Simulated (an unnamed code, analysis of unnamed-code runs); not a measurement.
# Al_N (−1) in a 54-atom cell of AlN (F-43m), part 2 of 2

Wanted: the geometry of Al_N at charge −1 in AlN (F-43m), and the states that it brings. We take a cell of 54 host atoms with 1 N taken out and 1 Al put in.

unnamed code; plane-wave PAW DFT, PBE; relaxation and single points of a defect supercell at fixed charge in a uniform background.

So far: Starting point; Relaxing the atoms, PBE.

**3. Single point on the relaxed structure**

Level of this step: plane-wave PAW DFT, PBE; single point of a charged defect supercell on the structure relaxed with PBE; PAW set soft_1 (unnamed code).

Defect states can disperse in a cell of this size, so the energy is taken again at a 2×2×2 shifted mesh, on the relaxed structure. This run also reports how far each state near the gap is spread, and the spin density at the nuclei.

The sampling is now a 2×2×2 shifted mesh.

Contents of qm1_M1.point/input.yaml:

```yaml
crystal:
  checkpoint: "../qm1_M1.relax_smeared.run"
  host: checkpoint
total_charge: -1
basis:
  ecutwfc: 420
  xc_grid: 2
hamiltonian:
  xc: pbe
  pseudopotentials: { kind: paw, paw: { folder: soft_1 } }
kpoints:
  mp_grid: { grid: [2, 2, 2], shift: [0.5, 0.5, 0.5] }
magnetization:
  spin_polarized: true
  initial_magnetization: 1
  spin_locking: { lock_magnetization: hard }
scf:
  occupations: { method: fermi_dirac, width: 0.01 }
  max_iter: 80
output:
  forces: true
  eigenvalues: true
  charged_corrections:
    epsilon: 4.64
    static_epsilon: 8.51
    defect_position: [0.416667, 0.416667, 0.416667]
  eigenstates: { localisation: true }
  populations: true
  efg: {}
checkpoint:
  read: "../qm1_M1.relax_smeared.run"
  write: "../qm1_M1.point.run"
  compress: false
  write_wavefunctions: false
  write_every: 100000
```

Run with:

```
$ dft run input.yaml --threads 4 --pin off --max-ram 7536MiB --backend cpu --events-out ev --progress --plain --runs-dir out
```

Numbers of over 12 decimals in the logs are rounded to 6 here.

Log:

```text
[...]
crystal.checkpoint: the structure is that of <dir>, a `relax` run, at its step 8: its result, under pbe at a charge of -1 e; 54 atoms read, 0 with a starting moment; crystal.structure_sha256 for this input is
[...]
Crystal: 54 atoms, lattice volume = 575.972 Å³
Basis set: ecut = 420 eV, 11191 PW (Γ), exchange–correlation on 128×128×128 points (8 copies of the dense FFT grid, shifted against one another)
Bands: 162, of which v1, the nominal top of the filled ones, is band 108 counted from 1 (107 counted from 0)
Symmetry: 1 space group operations
[...]
k-points: 4 of 8 (time reversal used)
[...]
Stability of the state it starts from, as read at its close in the collinear treatment: not read negative (Ritz values of 1 − χ₀K, real part plus size of imaginary part, from 0.56 to 1.0, by its mixing steps under no symmetry); [...]
Starting moments: Σ|m| = 1 μB on 54 of 54 sites; this step starts from the density that it was given
[...]
iter 1 solved again at ethr=2.04e-4 eV; its pass at ethr=3.10e-3 eV (dr2=4.39e-1 eV) is discarded
[...]
SCF iter  10: F=-25085.686131 eV  HF=-25085.686132 eV  |F-HF|=1.17e-8  |Δ(HF+E_count)|=   3.05e-8  Δρ=8.05e-7 (↑7.97e-7 ↓8.05e-7)  dr2=1.46e-8  dr2_m=1.01e-10  M=1.000 μB ∫|m|=1.100 μB  ethr=2.01e-11  ⟨swp⟩=3.8  Hψ=2962  notcnv=0
SCF 1 converged in 10 iterations: F = -25085.686131 eV  dr2 = 1.46e-8
[...]
SCF converged after 10 iterations
[...]
Magnetization: 1.0000 μB (108.0000 up, 107.0000 down)
Absolute magnetization: 1.1040 μB (∫|ρ↑−ρ↓|, with the PAW one-centre terms)
[...]
Per-site moments (μB) at R_I (Å): [(-3.378278141818273e-5, 0.785287), (-0.000398257, 0.784378), (0.0015366, 0.758514), [... 51 left out ...]
Free energy (F): -25085.686131 eV
[...]
Internal energy: -25085.684737 eV  (E = F + TS)
E sigma→0 (E₀):  -25085.685434 eV
Entropy (-TS):   -0.001395 eV (-0.026 meV/atom)
Fermi energy:    10.023728 (↑ 10.110100, ↓ 10.023728) eV
[...]
--- Forces (eV/Å), atoms counted from 1 ---
  atom   1  Al    -0.01544252     0.00524981    -0.01475011
  atom   2  N     -0.00328162    -0.00359244    -0.00294678
  [... 21 atoms left out ...]
  atom  24  N     -0.11954310    -0.18163529    -0.03529940
  [... 1 atom left out ...]
  atom  26  N     -0.04650784     0.17717464     0.11762494
  atom  27  Al    -0.08255394    -0.25151835    -0.08247385
  atom  28  Al    -0.01371858     0.01276231    -0.02056021
  atom  29  Al     0.10537561     0.23041902    -0.08110332
  atom  30  N      0.04408101    -0.17779601     0.10928831
  [... 2 atoms left out ...]
  atom  33  Al     0.10311237    -0.24008815     0.10412243
  [... 6 atoms left out ...]
  atom  40  N     -0.03385873    -0.18382016    -0.12227754
  [... 4 atoms left out ...]
  atom  45  Al    -0.08455923     0.23315322     0.11061152
  atom  46  N      0.11080173    -0.18199166     0.04553920
  [... 8 atoms left out ...]
  max |Σ_I F_I| component: 2.50e-5 eV/Å
--- PAW observables at the nuclei: V_zz in 10²¹ V/m², potentials from the cell's mean, atoms counted from 1 ---
  [... 46 lines on atoms farther from the defect left out ...]
  atom  24  N  V_zz =    -1.711026   η = 0.6491   by run symmetry: allowed
            electrostatic potential = -516.587078 V   contact ρ = 1414.968866 e/Å³   contact ρ_s (e/Å³): all electrons +0.142247, valence +0.177004
  [... 2 lines on atoms farther from the defect left out ...]
  atom  26  N  V_zz =    -1.799203   η = 0.6348   by run symmetry: allowed
[...]
atom  27  Al V_zz =    +1.082245   η = 0.6151   by run symmetry: allowed
[...]
atom  28  Al V_zz =    +6.428027   η = 0.0416   by run symmetry: allowed
[...]
atom  29  Al V_zz =    +1.078576   η = 0.5732   by run symmetry: allowed
[...]
atom  30  N  V_zz =    -1.789217   η = 0.6323   by run symmetry: allowed
[...]
atom  33  Al V_zz =    +1.028375   η = 0.4575   by run symmetry: allowed
[...]
atom  40  N  V_zz =    -1.736658   η = 0.6468   by run symmetry: allowed
[...]
atom  45  Al V_zz =    +1.094143   η = 0.6249   by run symmetry: allowed
[...]
atom  46  N  V_zz =    -1.816125   η = 0.6306   by run symmetry: allowed
[...]
--- Charged-cell corrections in eV (Makov–Payne, q = -1.000 e, ε = 4.640 of the electrons, 8.510 with the ions) ---
[...]
E_corr1          = +0.538654  (monopole, q²α_M/2εL)
  F Makov-Payne    = n/a  (the rows are of the electrons' constant alone; dft place-levels tells what screens the charge)
[...]
--- Band table (eV; the first three rows and the last of 8) ---
[...]
[... further k-points left out ...]
--- Löwdin populations: 54 sites ---
  site symbol       q [e]    m [muB]
     0     Al      1.9561    -0.0004
     1      N      5.9947    -0.0005
  [... 21 atoms left out ...]
    23      N      5.9969     0.0378
  [... 1 atom left out ...]
    25      N      5.9980     0.0284
    26     Al      2.2227     0.0554
    27     Al      3.4925     0.4615
    28     Al      2.2183     0.0646
    29      N      5.9981     0.0282
  [... 2 atoms left out ...]
    32     Al      2.2170     0.0680
  [... 6 atoms left out ...]
    39      N      5.9970     0.0372
  [... 4 atoms left out ...]
    44     Al      2.2199     0.0615
    45      N      5.9982     0.0276
  [... 8 atoms left out ...]
  spilling = 0.007683 (of n_electrons = 215.000000)
```

The job ended after 2.1 min (4 threads of Arm Neoverse N1, shared host; peak memory 2.2 GiB; 7.8 min of CPU time).

Reading the cycles: dr2 is the Hartree energy of the density residual (eV), the measure of convergence; HF is the Harris–Foulkes estimate of the energy, which meets the free energy F at convergence.

Under PBE at a 2×2×2 shifted mesh the largest force component on this structure is 0.25 eV/Å, so it isn't at rest in these settings.

States next to the filling edge at the first k-point, on the run's own zero (eigenstates.tsv). The participation number counts the atoms that a state is spread over, of 54; bands count from 0.

```tsv
spin	band	energy (eV)	occupation	participation	largest share on	share
down	101	6.510	1.00	19.1	N16	0.11
down	102	6.559	1.00	13.4	Al28	0.22
down	103	6.666	1.00	20.0	N48	0.11
down	104	6.667	1.00	20.5	N52	0.10
down	105	9.727	1.00	8.2	Al28	0.28
down	106	9.999	0.92	7.6	Al28	0.29
down	107	10.417	0.00	7.9	Al28	0.30
down	108	10.787	0.00	42.8	Al27	0.05
down	109	11.050	0.00	43.4	Al7	0.05
down	110	11.109	0.00	41.8	Al33	0.06
down	111	11.396	0.00	37.2	Al27	0.08
up	102	6.472	1.00	19.7	N16	0.10
up	103	6.658	1.00	20.4	N36	0.10
up	104	6.660	1.00	19.7	N48	0.12
up	105	9.491	1.00	7.5	Al28	0.29
up	106	9.765	1.00	7.0	Al28	0.30
up	107	9.832	1.00	7.4	Al28	0.29
up	108	10.775	0.00	42.6	Al27	0.05
up	109	11.042	0.00	43.1	Al7	0.05
up	110	11.065	0.00	42.7	Al33	0.06
up	111	11.379	0.00	37.7	Al27	0.08
up	112	11.815	0.00	41.1	Al45	0.06
```

Under PBE at the first k-point of a 2×2×2 shifted mesh, the highest filled state is spin down, spread over 8 of 54 atoms, and the lowest empty one, 0.42 eV above it, is spin down, spread over 8 of 54 atoms.

Valence electrons by atom (Löwdin), nearest atoms first, with the excess over far atoms of the same element, which can also hold differences between inequivalent host sites (the log counts sites from 0):

```tsv
atom	distance from the centre (Å)	electrons	excess
Al28	0.01	3.492	1.530
Al45	2.21	2.220	0.257
Al29	2.21	2.218	0.256
Al27	2.21	2.223	0.260
Al33	2.22	2.217	0.254
N40	3.19	5.997	-0.001
N24	3.19	5.997	-0.001
N46	3.19	5.998	0.001
```

The largest moments in the atoms' spheres: Al28 0.12, N32 0.03, N24 0.03, N16 0.03, N40 0.03, N30 0.02 μB.

Contact couplings A = (2/3) μ0 ge μB gN μN ρs / (2S h), for each element's most abundant magnetic isotope:

```tsv
atom	isotope	distance from the centre (Å)	contact spin density (e/Å³)	A (MHz)
Al33	27Al	2.22	0.502	86.7
Al29	27Al	2.21	0.485	83.8
Al45	27Al	2.21	0.458	79.1
Al27	27Al	2.21	0.409	70.6
Al25	27Al	4.80	0.0772	13.3
Al9	27Al	4.79	0.0747	12.9
N26	14N	3.19	0.164	7.8
N30	14N	3.19	0.162	7.7
N10	14N	3.20	0.158	7.6
N46	14N	3.19	0.156	7.5
```

From the caveats of place-levels on the PBE run of this state at a 2×2×2 shifted mesh, each cut to its opening words:

- charge −1 (1 μB): it parts from the run at its places by a charge that spreads by about 1.4 Å along one vector (1.3 Å or more is wide), by its potential at epsilon 4.64, taken [...]
- charge −1 (1 μB): its alignment with the host at atomic sites is doubtful: the mean over the far sites moves by +0.2517 eV from their farther parts to their nearer, more than [...]
- charge −1 (1 μB): the host's ions (past the first shell or, of a walk that freed a part, those that it held) aren't shown at rest: they stand up to 0.119 Å off their sites, 3.53 [...]

**4. Results**

```json
{
  "charge": "−1",
  "total moment": "1.00 μB, locked in the input",
  "energy gained in the first finished relaxation of this state as set up": "6.74 eV, from the randomly displaced start",
  "largest displacement from the ideal sites": "0.31 Å",
  "neighbours of Al28": "Al 2.21, Al 2.21, Al 2.21, Al 2.21, N 3.19, N 3.19, N 3.19, N 3.19, N 3.19, N 3.19, N 3.20, N 3.20, N 3.23, N 3.23 Å",
  "correction by place-levels, image charge and alignment (PBE)": "0.13 eV",
  "move of Al28 off its site": "0.01 Å",
  "highest filled state at the first k-point": "spin down, spread over 8 of 54 atoms",
  "lowest empty state at the first k-point": "0.42 eV above it, spin down, spread over 8 of 54 atoms"
}
```

In words: At charge −1 the cell relaxes by 6.74 eV from its start (a figure that depends in part on that start) in its first finished relaxation; after the last one (PBE) atoms stand up to 0.31 Å from the ideal sites; at the first k-point the highest filled state is spread over 8 of 54 atoms and the lowest empty one lies 0.42 eV above it. place-levels (PBE) holds charge −1 at 1 μB, and puts (−1/−2) at 3.40 eV (with band filling) above the valence top, with a gap of 3.31 eV. The energy fell by 6.744 eV from the randomly displaced start; against the sites as typed, Al45 ends farthest off, by 0.31 Å, once the mean shift is taken out. Against a neutral run at the same places, place-levels reads the difference in charge as wide (1.41 Å where it is widest against the cell, wide from 1.32 Å); the carrier so read can be that of either run. Limits: PBE makes the gap too small and tends to spread out bound carriers; force components of up to 0.25 eV/Å remain in a run at the final settings.

[Logs are printed without paths, hosts, clocks, repeated set-up lines and the standing remarks that a program may print on its own settings, such as how far it seeks lower states.]

[Hosts, paths, dates, database ids (printed as entryN), source tags and the programs' standing remarks are cut or masked in the printed files.]

[A defect's name tells the site on which it was built; relaxed atoms can leave that site.]

[For some hosts the program warned that the k-mesh of the response run may be too coarse for force constants and the static dielectric constant; such warnings are not shown here.]
